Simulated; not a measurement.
# Mg_Ca (+1) in a 54-atom cell of CaO (Fm-3m), part 2 of 2

Wanted: the geometry of Mg_Ca at charge +1 in CaO (Fm-3m), and the states that it brings. We take a cell of 54 host atoms with 1 Ca taken out and 1 Mg put in.

Plane-wave PAW DFT, r2SCAN; relaxation and single points of a defect supercell at fixed charge in a uniform background.

So far: Set-up; Relaxation, r2SCAN.

## 3. Levels and charges at this geometry

Level of this step: plane-wave PAW DFT, r2SCAN; single point of a charged defect supercell on the structure relaxed with r2SCAN; PAW set soft_1.

Defect states can disperse in a cell of this size, so the energy is taken again at a 2×2×2 shifted mesh, on the relaxed structure. This run also reports how far each state near the gap is spread, and the spin density at the nuclei.

The sampling is now a 2×2×2 shifted mesh.

qp1_M1.point/input.yaml reads:

```yaml
crystal:
  checkpoint: "../qp1_M1.relax.run"
  host: checkpoint
total_charge: 1
basis:
  ecutwfc: 500
  xc_grid: 2
hamiltonian:
  xc: r2scan
  pseudopotentials: { kind: paw, paw: { folder: soft_1 } }
kpoints:
  mp_grid: { grid: [2, 2, 2], shift: [0.5, 0.5, 0.5] }
magnetization:
  spin_polarized: true
  initial_magnetization: 1
  spin_locking: { lock_magnetization: hard }
scf:
  occupations: { method: fermi_dirac, width: 0.01 }
  max_iter: 60
output:
  forces: true
  eigenvalues: true
  charged_corrections:
    epsilon: 3.85
    static_epsilon: 16.67
    defect_position: [0.666667, 0.666667, 0.333333]
  eigenstates: { localisation: true }
  populations: true
  efg: {}
checkpoint:
  read: "../qp1_M1.relax.run"
  write: "../qp1_M1.point.run"
  compress: false
  write_wavefunctions: false
  write_every: 100000
```

Launch:

```console
$ dft run input.yaml --threads 4 --pin off --max-ram 7536MiB --backend cpu --events-out ev --progress --plain --runs-dir out
```

Numbers of over 12 decimals in the logs are rounded to 6 here.

The program printed:

```text
[...]
crystal.checkpoint: the structure is that of <dir>, a `relax` run, at its step 5: its result, under r2scan at a charge of 1 e; 54 atoms read, 0 with a starting moment; crystal.structure_sha256 for this input is
[...]
Crystal: 54 atoms, lattice volume = 744.345 Å³
Basis set: ecut = 500 eV, 18883 PW (Γ), exchange–correlation on 150×150×150 points (8 copies of the dense FFT grid, shifted against one another)
Bands: 270, of which v1, the nominal top of the filled ones, is band 216 counted from 1 (215 counted from 0)
Symmetry: 1 space group operations
[...]
k-points: 4 of 8 (time reversal used)
[...]
Stability of the state it starts from, as read at its close in the collinear treatment: not read, because the mixer in use, unlike msr1, does not test its closes by its own steps (another_mixer); its run was given moments
Starting moments: Σ|m| = 1 μB on 54 of 54 sites; this step starts from the density that it was given
[...]
SCF iter   1: F=—  HF=-64751.122873 eV  |F-HF|=—  |Δ(HF+E_count)|=         —  Δρ=2.34e-3 (↑3.79e-4 ↓2.34e-3)  dr2=1.63e-2  dr2_τ=2.40e-4  dr2_m=9.10e-3  M=1.000 μB ∫|m|=1.222 μB  β_m=1.20  ethr=3.57e-6  ⟨swp⟩=21.2  Hψ=23948  notcnv=0  defer=32
[...]
spin=Collinear: Kerker preconditioning applied to the charge; magnetization (m = ρ↑ − ρ↓) channel mixes plain (no charge-response kernel on spin).
SCF iter   2: F=—  HF=-64751.128234 eV  |F-HF|=—  |Δ(HF+E_count)|=   5.36e-3  Δρ=1.15e-3 (↑8.61e-4 ↓1.15e-3)  dr2=1.05e-2  dr2_τ=7.21e-5  dr2_m=1.73e-4  M=1.000 μB ∫|m|=1.220 μB  β_m=1.20  ethr=3.57e-6  ⟨swp⟩=2.9  Hψ=3725  notcnv=0  defer=338  κ⁻¹=1.0e0(r=1)
[...]
SCF iter  10: F=-64751.132706 eV  HF=-64751.132706 eV  |F-HF|=3.41e-8  |Δ(HF+E_count)|=   1.45e-7  Δρ=1.27e-6 (↑1.15e-6 ↓1.27e-6)  dr2=1.34e-8  dr2_τ=7.73e-10  dr2_m=2.57e-10  M=1.000 μB ∫|m|=1.217 μB  ethr=1.26e-11  ⟨swp⟩=3.0  Hψ=4557  notcnv=0
SCF 1 converged in 10 iterations: F = -64751.132706 eV  dr2 = 1.34e-8
[...]
this state was not tested for a lower state beside it, because the mixer in use, unlike msr1, does not test its closes by its own steps (another_mixer; see scf.mixing.algorithm and scf.lower_state_search)
SCF converged after 10 iterations
Magnetization: 1.0000 μB (216.0000 up, 215.0000 down)
Absolute magnetization: 1.2169 μB (∫|ρ↑−ρ↓|, with the PAW one-centre terms)
[...]
Per-site moments (μB) at R_I (Å): [(-0.00130137, 0.987197), (0.039033, 0.987522), (-0.00128093, 0.988622), [... 51 left out ...]
Free energy (F): -64751.132706 eV
[...]
Internal energy: -64751.127734 eV  (E = F + TS)
E sigma→0 (E₀):  -64751.130220 eV
Entropy (-TS):   -0.004972 eV (-0.092 meV/atom)
Fermi energy:    7.117271 (↑ 9.464491, ↓ 7.110767) eV
[...]
--- Forces (eV/Å), atoms counted from 1 ---
  atom   1  Ca     0.00363484    -0.00175528     0.00048780
  atom   2  O     -0.00348483     0.00021238    -0.00476633
  [... 10 atoms left out ...]
  atom  13  Ca     0.01948847     0.01822254     0.00778460
  [... 1 atom left out ...]
  atom  15  Ca    -0.00933741    -0.01020395    -0.00733186
  [... 12 atoms left out ...]
  atom  28  O     -0.00036167     0.00099317    -0.00770685
  [... 3 atoms left out ...]
  atom  32  O      0.00145918     0.00599135    -0.00177792
  [... 1 atom left out ...]
  atom  34  O     -0.00602045    -0.00292549    -0.00212407
  [... 2 atoms left out ...]
  atom  37  Ca     0.01246523     0.00997190    -0.00119443
  [... 6 atoms left out ...]
  atom  44  O      0.00589215    -0.00170596     0.00233362
  [... 1 atom left out ...]
  atom  46  O     -0.00531748     0.00162406     0.00411143
  [... 3 atoms left out ...]
  atom  50  O     -0.00153163    -0.00231291     0.00478576
  atom  51  Mg     0.00358421    -0.00264026    -0.00245246
  [... 3 atoms left out ...]
  max |Σ_I F_I| component: 6.44e-2 eV/Å
--- PAW observables at the nuclei: V_zz in 10²¹ V/m², potentials from the cell's mean, atoms counted from 1 ---
  [... 24 lines on atoms farther from the defect left out ...]
  atom  13  Ca V_zz =    +0.600588   η = 0.8744   by run symmetry: allowed
            electrostatic potential = -2216.594875 V   contact ρ = 41613.947136 e/Å³   contact ρ_s (e/Å³): all electrons -0.042562, valence -0.043546
  [... 2 lines on atoms farther from the defect left out ...]
  atom  15  Ca V_zz =    +0.643122   η = 0.8946   by run symmetry: allowed
[...]
atom  28  O  V_zz =    +2.239666   η = 0.3398   by run symmetry: allowed
[...]
atom  32  O  V_zz =    +2.241386   η = 0.3310   by run symmetry: allowed
[...]
atom  34  O  V_zz =    +2.241467   η = 0.3288   by run symmetry: allowed
[...]
atom  37  Ca V_zz =    +0.598447   η = 0.9160   by run symmetry: allowed
[...]
atom  44  O  V_zz =    +2.250223   η = 0.3272   by run symmetry: allowed
[...]
atom  46  O  V_zz =    +2.232142   η = 0.3350   by run symmetry: allowed
[...]
atom  50  O  V_zz =    +2.227602   η = 0.3407   by run symmetry: allowed
[...]
atom  51  Mg V_zz =    -0.052679   η = 0.6226   by run symmetry: allowed
[...]
--- Charged-cell corrections in eV (Makov–Payne, q = +1.000 e, ε = 3.850 of the electrons, 16.670 with the ions) ---
[...]
E_corr1          = +0.595995  (monopole, q²α_M/2εL)
  F Makov-Payne    = n/a  (the rows are of the electrons' constant alone; dft place-levels tells what screens the charge)
[...]
--- Band table (eV; the first three rows and the last of 8) ---
[...]
[... further k-points left out ...]
--- Löwdin populations: 54 sites ---
  site symbol       q [e]    m [muB]
     0     Ca      8.3339    -0.0017
     1      O      7.3433     0.0413
  [... 10 atoms left out ...]
    12     Ca      8.3338    -0.0018
  [... 1 atom left out ...]
    14     Ca      8.3338    -0.0018
  [... 12 atoms left out ...]
    27      O      7.3422     0.0420
  [... 3 atoms left out ...]
    31      O      7.3425     0.0413
  [... 1 atom left out ...]
    33      O      7.3428     0.0410
  [... 2 atoms left out ...]
    36     Ca      8.3338    -0.0018
  [... 6 atoms left out ...]
    43      O      7.3430     0.0409
  [... 1 atom left out ...]
    45      O      7.3427     0.0414
  [... 3 atoms left out ...]
    49      O      7.3422     0.0420
    50     Mg      8.4598    -0.0025
  [... 3 atoms left out ...]
  spilling = 0.017636 (of n_electrons = 431.000000)
```

Run time: 4.2 min. Hardware: 4 threads of Arm Neoverse V1, shared host; peak memory 5.3 GiB; 16 min of CPU time.

In the SCF lines HF is the Harris–Foulkes energy and dr2 the Hartree energy of the density residual, in eV; the loop may stop once dr2 is under the threshold and the program's other checks hold. Hψ counts applications of the Hamiltonian.

Under r2SCAN at a 2×2×2 shifted mesh the largest force component on this structure is 0.02 eV/Å.

States next to the filling edge at the first k-point, on the run's own zero (eigenstates.tsv). The participation number counts the atoms that a state is spread over, of 54; bands count from 0.

```tsv
spin	band	energy (eV)	occupation	participation	largest share on	share
down	208	6.864	1.00	24.8	O28	0.08
down	209	6.887	1.00	25.8	O36	0.05
down	210	6.912	1.00	24.3	O52	0.07
down	211	6.913	1.00	23.9	O26	0.07
down	212	6.919	1.00	26.5	O10	0.05
down	213	7.040	1.00	30.5	O52	0.04
down	214	7.215	0.00	29.8	O2	0.04
down	215	7.215	0.00	29.8	O50	0.04
down	216	12.048	0.00	44.6	Ca21	0.03
down	217	12.049	0.00	44.6	Ca1	0.03
down	218	12.086	0.00	44.7	Ca5	0.03
up	210	6.817	1.00	24.9	O26	0.07
up	211	6.818	1.00	24.5	O26	0.07
up	212	6.826	1.00	26.7	O48	0.05
up	213	7.007	1.00	30.6	O26	0.04
up	214	7.117	1.00	29.9	O34	0.04
up	215	7.117	1.00	29.8	O50	0.04
up	216	12.050	0.00	44.6	Ca21	0.03
up	217	12.050	0.00	44.6	Ca1	0.03
up	218	12.087	0.00	44.7	Ca5	0.03
up	219	12.517	0.00	43.5	Ca1	0.03
up	220	12.534	0.00	42.3	Ca29	0.04
```

Valence electrons by atom (Löwdin), nearest atoms first, with the excess over far atoms of the same element, which can also hold differences between inequivalent host sites (the log counts sites from 0):

```tsv
atom	distance from the centre (Å)	electrons	excess
Mg51	0.01	8.460	-
O50	2.29	7.342	-0.001
O46	2.30	7.343	-0.001
O44	2.30	7.343	0.000
O28	2.30	7.342	-0.001
O32	2.30	7.343	-0.001
O34	2.31	7.343	0.000
Ca13	3.36	8.334	0.000
```

The largest moments in the atoms' spheres: O8 0.04, O20 0.04, O16 0.04, O40 0.04, O30 0.04, O54 0.04 μB.

Contact couplings A = (2/3) μ0 ge μB gN μN ρs / (2S h), for each element's most abundant magnetic isotope:

```tsv
atom	isotope	distance from the centre (Å)	contact spin density (e/Å³)	A (MHz)
O8	17O	4.14	0.0378	-3.4
O20	17O	4.15	0.0375	-3.4
O16	17O	4.16	0.0374	-3.4
O40	17O	4.15	0.0373	-3.4
O30	17O	4.16	0.0370	-3.3
O54	17O	4.15	0.0367	-3.3
O52	17O	4.15	0.0362	-3.2
O26	17O	4.15	0.0361	-3.2
O10	17O	5.36	0.0359	-3.2
O38	17O	5.36	0.0359	-3.2
```

From the caveats of place-levels on the r2SCAN run of this state at a 2×2×2 shifted mesh, each cut to its opening words:

- charge +1 (1 μB): it parts from the run at its places by a charge that spreads by about 3.9 Å along one vector (1.4 Å or more is wide), by its potential at epsilon 3.85, taken [...]
- charge +1 (1 μB): a band-filling correction moves a carrier to the host's band edge, which changes its energy by -0.171 eV
- charge +1 (1 μB): its alignment with the host at atomic sites is doubtful: the cell is too small to show whether the defect's potential has decayed: take a larger one
- charge +1 (1 μB): its moments are held at its close (magnetization.spin_locking), by a field of 0.003 eV a Bohr magneton, and its energy and levels are of the state that this [...]
- charge +1 (1 μB): flagged: stability check not made

## 4. What came out

- charge: +1
- total moment: 1.00 μB, locked in the input
- energy gained in the first finished relaxation of this state as set up: 0.77 eV, from the randomly displaced start
- largest displacement from the ideal sites: 0.10 Å
- neighbours of Mg51: O 2.29, O 2.30, O 2.30, O 2.30, O 2.30, O 2.30 Å
- move of Mg51 off its site: 0.00 Å
- states at the filling edge: filled in part
- largest moment in an atom's sphere: 0.04 μB on O8; 25 others come within a tenth of that

At charge +1 the cell relaxes by 0.77 eV from its start (a figure that depends in part on that start) in its first finished relaxation; after the last one (r2SCAN) atoms stand up to 0.10 Å from the ideal sites. place-levels (r2SCAN) holds charge +1 at 1 μB, and puts (+1/0) at 0.00 eV (with band filling) above the valence top, with a gap of 4.20 eV. The energy fell by 0.765 eV from the randomly displaced start; against the sites as typed, O28 ends farthest off, by 0.10 Å, once the mean shift is taken out. Against a neutral run at the same places, place-levels reads the difference in charge as wide (3.91 Å where it is widest against the cell, wide from 1.44 Å); the carrier so read can be that of either run. Under r2SCAN at a 2×2×2 shifted mesh, some levels at the filling edge are filled in part, under a smearing of 0.01 eV. Under r2SCAN at a 2×2×2 shifted mesh, the place-levels run that reads this state adds a band-filling term of -0.17 eV, which it does where it finds carriers beyond a band edge of the host. Under r2SCAN the spin or a carrier reads as spread out; as far as it is, those hyperfine couplings shrink as the cell grows and aren't those of a centre alone. Keep in mind: r2SCAN makes the gap too small and tends to spread out bound carriers.

[Logs are printed without paths, hosts, clocks, repeated set-up lines and the standing remarks that a program may print on its own settings, such as how far it seeks lower states.]

[Hosts, paths, dates, database ids (printed as entryN), source tags and the programs' standing remarks are cut or masked in the printed files.]

[A defect's name tells the site on which it was built; relaxed atoms can leave that site.]

[For some hosts the program warned that the k-mesh of the response run may be too coarse for force constants and the static dielectric constant; such warnings are not shown here.]
